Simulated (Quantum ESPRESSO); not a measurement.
# FeAgO2: which magnetic order is lowest

Wanted: the moments of FeAgO2 and the energy of each order that was tried.

Calculated with Quantum ESPRESSO 7.5; PBEsol with U = 4.5 eV on Fe d (ortho-atomic projectors); plane waves with GBRV 1.5 PBEsol potentials, no spin-orbit coupling.

Most raw output is cut from this account.

**1. The structure**

The structure is trigonal, space group R-3m (No. 166). Conventional cell: a = 3.039 Å, b = 3.039 Å, c = 18.590 Å, α = 90.00°, β = 90.00°, γ = 120.00°. Nearest to Fe lie 6 O at 2.04 Å. Nearest to Ag lie 2 O at 2.07 Å. Nearest to O lie 3 Fe at 2.04 Å and 1 Ag at 2.07 Å. Farther neighbours and most contacts between anions are not listed.

The cell comes from the Crystallography Open Database.

**2. Run 1, typed as ferro +**

The signs are those of the starting moments on the seeded atoms, the atoms that are given a moment.

pw.in

```
&CONTROL
  calculation = 'scf'
  prefix = 'pwscf'
  outdir = './tmp'
  pseudo_dir = './pseudo'
  disk_io = 'nowf'
/
&SYSTEM
  ibrav = 0
  nat = 4
  ntyp = 3
  ecutwfc = 40
  ecutrho = 280
  nbnd = 34
  occupations = 'smearing'
  smearing = 'fd'
  degauss = 0.00367493
  nspin = 2
  starting_magnetization(1) = 0.25
  starting_magnetization(2) = 0
  starting_magnetization(3) = 0
/
&ELECTRONS
  conv_thr = 8d-09
  electron_maxstep = 150
  mixing_beta = 0.3
/
ATOMIC_SPECIES
Fe     55.8450 fe_pbesol_v1.5.uspp.F.UPF
Ag    107.8682 ag_pbesol_v1.4.uspp.F.UPF
O      15.9990 o_pbesol_v1.2.uspp.F.UPF
CELL_PARAMETERS angstrom
   1.5195500000    0.8773126015    6.1966666667
  -1.5195500000    0.8773126015    6.1966666667
   0.0000000000   -1.7546252031    6.1966666667
ATOMIC_POSITIONS crystal
Fe      0.5000000000    0.5000000000    0.5000000000
Ag      0.0000000000    0.0000000000    0.0000000000
O       0.1112000000    0.1112000000    0.1112000000
O       0.8888000000    0.8888000000    0.8888000000
K_POINTS automatic
8 8 8 0 0 0
HUBBARD {ortho-atomic}
U Fe-3d 4.5000
```

Launch:

```sh
$ OMP_NUM_THREADS=1 mpirun -n 4 pw.x -nk 4 -in pw.in > pw.out
```

Wall time 3.1 min (4 MPI ranks of Arm Neoverse V1, shared host); peak memory 0.8 GiB; 12 min of CPU time.

Spin moment in the atom's sphere by atom:

| atom | spin moment in the atom's sphere (μB) |
| --- | --- |
| Fe1 | 4.00 |
| Ag2 | 0.04 |
| O3 | 0.28 |
| O4 | 0.28 |

Read from the output:

| Item | Value |
| --- | --- |
| smearing term TS | 5.45e-7 eV |
| magnetization | 5 μB |
| absolute magnetization | 5.002 μB |
| final state | ferromagnetic |

Spin density in the ac plane of the conventional cell at fractional y = 0.000, with atoms of Fe and Ag and O within 0.2 Å of it.

Ten even steps from '0' (0.00 × 1e0 e/Å³) to '9' (5.76 × 1e0 e/Å³), each cell a mean:
```
00000000000000
00000000000000
00000000000000
00000000000000
00000000000000
00000000000000
00000000000000
00000000000000
00000000000000
00000000000000
00000000000000
97300000000138
64100000000025
00000000000000
00000000000000
00000000000000
00000000000000
00000000000000
00000000000000
00000000000000
00000000000000
00000000000000
00000000000000
00000000000000
```
Columns run along a (3.0 Å), rows up along c (18.6 Å), edges of the conventional cell, whose origin can differ from the input's. Atoms in or near the plane, at fractional coordinates: Fe at (0.00, 0.50), Ag at (0.00, 0.00), O at (0.00, 0.11), O at (0.00, 0.89).

Valence density in the ac plane of the conventional cell at fractional y = 0.000, with atoms of Fe and Ag and O within 0.2 Å of it. It is the smooth field of the valence electrons, not physical close to the nuclei.

Ten steps, logarithmic in the rise over the least value, from '_' (0 e/Å³) to '@' (14 e/Å³), each cell a mean:
```
%%%%##++--::..__..::==**%%%%
====--::..________....::--==
%%##**==--....__..::--++**##
++====--::::::::::::::--==++
______..::::------::....____
________..::::::::::..______
__________..........________
____....::----==----::....__
______..::::------::....____
__________..........________
::::....::::::::::::....::::
@@@@%%++::::::::::::--++%%@@
@@%%##==::::::::::::--++##@@
..........::::::::::........
__________..........________
____....::----==----::....__
______..::::------::....____
__________..........________
______....::----::::..______
........::::------::........
****++--::::::::::::::==++**
####**==::..____....--++**##
====--::..________....::--==
@@@@%%**==::......::==##%%@@
```
Columns run along a (3.0 Å), rows up along c (18.6 Å), edges of the conventional cell, whose origin can differ from the input's. Atoms in or near the plane, at fractional coordinates: Fe at (0.00, 0.50), Ag at (0.00, 0.00), O at (0.00, 0.11), O at (0.00, 0.89).

**3. Run 2 (antiferro q=(1/2,1/2,1/2) +−)**

This order needs a doubled cell of 8 atoms. The wavevector q is in fractions of the reciprocal vectors of the crystal's primitive cell, as the cells of these inputs are built from it; moments change sign between cells as cos(2π q·R).

pw.in

```
&CONTROL
  calculation = 'scf'
  prefix = 'pwscf'
  outdir = './tmp'
  pseudo_dir = './pseudo'
  disk_io = 'nowf'
/
&SYSTEM
  ibrav = 0
  nat = 8
  ntyp = 4
  ecutwfc = 40
  ecutrho = 280
  nbnd = 60
  occupations = 'smearing'
  smearing = 'fd'
  degauss = 0.00367493
  nspin = 2
  starting_magnetization(1) = 0.25
  starting_magnetization(2) = -0.25
  starting_magnetization(3) = 0
  starting_magnetization(4) = 0
/
&ELECTRONS
  conv_thr = 1.6d-08
  electron_maxstep = 150
  mixing_beta = 0.3
/
ATOMIC_SPECIES
Fe1    55.8450 fe_pbesol_v1.5.uspp.F.UPF
Fe2    55.8450 fe_pbesol_v1.5.uspp.F.UPF
Ag    107.8682 ag_pbesol_v1.4.uspp.F.UPF
O      15.9990 o_pbesol_v1.2.uspp.F.UPF
CELL_PARAMETERS angstrom
   3.0391000000    1.7546252030   12.3933333334
   0.0000000000    1.7546252030   12.3933333334
   1.5195500000   -0.8773126016   12.3933333334
ATOMIC_POSITIONS crystal
Fe1     0.7500000000    0.5000000000    0.5000000000
Fe2     0.2500000000    0.5000000000    0.5000000000
Ag      0.0000000000    0.0000000000    0.0000000000
Ag      0.5000000000    0.0000000000    0.0000000000
O       0.9444000000    0.1112000000    0.1112000000
O       0.4444000000    0.1112000000    0.1112000000
O       0.5556000000    0.8888000000    0.8888000000
O       0.0556000000    0.8888000000    0.8888000000
K_POINTS automatic
4 8 8 0 0 0
HUBBARD {ortho-atomic}
U Fe1-3d 4.5000
U Fe2-3d 4.5000
```

The job ended after 27 min (4 MPI ranks; peak memory 3.3 GiB; 1.8 h of CPU time).

Spin moment in the atom's sphere by atom:

| atom | spin moment in the atom's sphere (μB) |
| --- | --- |
| Fe1 | 3.99 |
| Fe2 | -3.99 |
| Ag3 | 0.00 |
| Ag4 | 0.00 |
| O5 | -0.27 |
| O6 | 0.27 |
| O7 | -0.27 |
| O8 | 0.27 |

This step gave:

| Property | Result |
| --- | --- |
| smearing term TS | 1.29e-7 eV |
| magnetization | 0 μB |
| absolute magnetization | 9.845 μB |
| final state | antiferromagnetic |

Spin density in the bc plane at fractional x = 0.000, with atoms of Ag and O within 0.2 Å of it.

Ten even steps from '0' (-0.64 e/Å³) to '9' (0.63 e/Å³), each cell a mean:
```
54454423444455445555555555555786555
55545444344444555555555555555568755
55555544444444445555555555555556886
65545554544444444555444444555555578
76554455455444433445544455555555555
55655544544544443234455555555555455
55555555554444444312344555555555555
55555555555544444431034455555544455
55555555555555554443102445544455555
55555555455555555554420034455555555
55555566555555555555543102445555555
55455556765555555555554431234455555
45444555688655555555554444323445555
44444555568975555544555455443344545
55455555555798655555445554554444454
55555555555569975555555555454444445
55555555555556797555555555544444444
45555554444555568765555555555444444
55555555545555555776555555555544434
34555544555555555566655555555555442
21344444455555555455555555555555544
43124444445555545545555555555555455
54421455544444554455555555565555544
45543134545544445445555555557655555
```
Columns run along b (12.5 Å), rows up along c (12.5 Å). Atoms in or near the plane, at fractional coordinates: Ag at (0.00, 0.00), O at (0.11, 0.11), O at (0.89, 0.89).

Valence density in the bc plane at fractional x = 0.000, with atoms of Ag and O within 0.2 Å of it. It is the smooth field of the valence electrons, not physical close to the nuclei.

Ten steps, logarithmic in the rise over the least value, from '0' (0 e/Å³) to '9' (13 e/Å³), each cell a mean:
```
99854677521000000110000000125786458
79996346653111000001100000002478754
45899743455321110000111000000136886
74479974234432221100011100000002478
77534787522333333210000111000000136
46653356642122223432100011100000002
13455323454211122344321001111000000
01234432133321001135542100011100000
00122333111222100012455321000110000
00012233210012110000135542100011100
00001233221000111000012454210000110
10000123432100001100001234431000011
11000012344210000111000112332110000
01110001235532000001110011233211000
00011000013454210000122101233221100
00001110001245531100012321123332110
00000011100123454211001343212444311
10000001110001234432211235542245542
31000000011100012333222123676424665
75200000001110001123333322368863467
88631000000111000011223444336998546
57875200000001110000112245543589974
64688631000000011000001124666448999
97457864200000001100000011367754799
```
Columns run along b (12.5 Å), rows up along c (12.5 Å). Atoms in or near the plane, at fractional coordinates: Ag at (0.00, 0.00), O at (0.11, 0.11), O at (0.89, 0.89).

**4. Run 3 (antiferro q=(0,0,1/2) +−)**

The cell is doubled to 8 atoms to hold this order.

pw.in

```
&CONTROL
  calculation = 'scf'
  prefix = 'pwscf'
  outdir = './tmp'
  pseudo_dir = './pseudo'
  disk_io = 'nowf'
/
&SYSTEM
  ibrav = 0
  nat = 8
  ntyp = 4
  ecutwfc = 40
  ecutrho = 280
  nbnd = 60
  occupations = 'smearing'
  smearing = 'fd'
  degauss = 0.00367493
  nspin = 2
  starting_magnetization(1) = 0.25
  starting_magnetization(2) = -0.25
  starting_magnetization(3) = 0
  starting_magnetization(4) = 0
/
&ELECTRONS
  conv_thr = 1.6d-08
  electron_maxstep = 150
  mixing_beta = 0.3
/
ATOMIC_SPECIES
Fe1    55.8450 fe_pbesol_v1.5.uspp.F.UPF
Fe2    55.8450 fe_pbesol_v1.5.uspp.F.UPF
Ag    107.8682 ag_pbesol_v1.4.uspp.F.UPF
O      15.9990 o_pbesol_v1.2.uspp.F.UPF
CELL_PARAMETERS angstrom
   1.5195500000    0.8773126015    6.1966666667
  -1.5195500000    0.8773126015    6.1966666667
   0.0000000000   -3.5092504062   12.3933333334
ATOMIC_POSITIONS crystal
Fe1     0.5000000000    0.5000000000    0.2500000000
Fe2     0.5000000000    0.5000000000    0.7500000000
Ag      0.0000000000    0.0000000000    0.0000000000
Ag      0.0000000000    0.0000000000    0.5000000000
O       0.1112000000    0.1112000000    0.0556000000
O       0.1112000000    0.1112000000    0.5556000000
O       0.8888000000    0.8888000000    0.4444000000
O       0.8888000000    0.8888000000    0.9444000000
K_POINTS automatic
8 8 4 0 0 0
HUBBARD {ortho-atomic}
U Fe1-3d 4.5000
U Fe2-3d 4.5000
```

Wall time 15 min (4 MPI ranks); peak memory 1.6 GiB.

Spin moment in the atom's sphere by atom:

| atom | spin moment in the atom's sphere (μB) |
| --- | --- |
| Fe1 | 3.97 |
| Fe2 | -3.97 |
| Ag3 | 0.00 |
| Ag4 | 0.00 |
| O5 | 0.08 |
| O6 | -0.08 |
| O7 | 0.08 |
| O8 | -0.08 |

Numbers from this step:

- smearing term TS: 2.26e-7 eV
- magnetization: 0 μB
- absolute magnetization: 9.044 μB
- final state: antiferromagnetic

**5. Ranking**

An order is kept where moments of 0.15 μB or more survive with the typed signs; meshes match where a doubled cell samples the same k points as the first cell.

Orders:

| start | final state | typed order kept | energy over the lowest (meV a seeded atom) | largest site moment (μB) | net moment (μB a cell of the first run) | mesh matched | CPU time (s) |
| --- | --- | --- | --- | --- | --- | --- | --- |
| ferro + | ferromagnetic | yes | 18.93 | 3.995 | 5 | yes | 748.3 |
| antiferro q=(1/2,1/2,1/2) +- | antiferromagnetic | yes | 12.46 | 3.992 | 0 | yes | 6592 |
| antiferro q=(0,0,1/2) +- | antiferromagnetic | yes | 0 | 3.975 | 0 | yes | 3624 |

**6. Energy mapping**

E = −Σ J e·e over ordered pairs of unit vectors, so each pair counts twice. As many shells are taken as there are differences of energy, so the couplings are solved for and no residual tests the model; further shells are folded in, and shells whose pairs keep their relative signs in all orders cancel and are not probed. Couplings from the energies:

| pair | distance (Å) | neighbours an atom | J (meV) |
| --- | --- | --- | --- |
| Fe-Fe | 3.039 | 6 | -2.097 |
| Fe-Fe | 6.44 | 6 | -0.5392 |

**7. Occupations of the corrected shells in the lowest state**

Occupations of the Hubbard shells:

| block | type | shell | spin | electrons | occupation numbers |
| --- | --- | --- | --- | --- | --- |
| 1 | Fe1 | 3d | up | 4.974 | 0.993 0.993 0.996 0.996 0.997 |
| 1 | Fe1 | 3d | down | 0.7181 | 0.054 0.069 0.077 0.253 0.264 |
| 2 | Fe2 | 3d | up | 0.7181 | 0.054 0.069 0.077 0.253 0.264 |
| 2 | Fe2 | 3d | down | 4.974 | 0.993 0.993 0.996 0.996 0.997 |

**8. What came out**

```
lowest state found                                                     : antiferromagnetic (from antiferro q=(0,0,1/2) +-)
largest site moment                                                    : 3.97 μB
next state with moments                                                : antiferromagnetic, 12.5 meV a seeded atom higher
J of the weightiest shell (Fe-Fe, 3.04 Å; E = −Σ J e·e, ordered pairs) : -2.10 meV
```

In words: The largest moment changes by 0.52 % between the kept orders, as for well localised moments. Only these 3 starts were compared; other wavevectors, canted and longer-period orders were not.

[Logs and program files are shortened in this print: banners, set-up blocks, solver, clock and traceback lines can be left out without a mark of their own.]

[Logs are printed without paths, hosts, clocks, repeated set-up lines and the standing remarks that a program may print on its own settings, such as how far it seeks lower states.]

[Hosts, paths, dates, database ids (printed as entryN), source tags and the programs' standing remarks are cut or masked in the printed files.]

[Where a cell is said to come from a database of computed structures, the database is the Materials Project.]
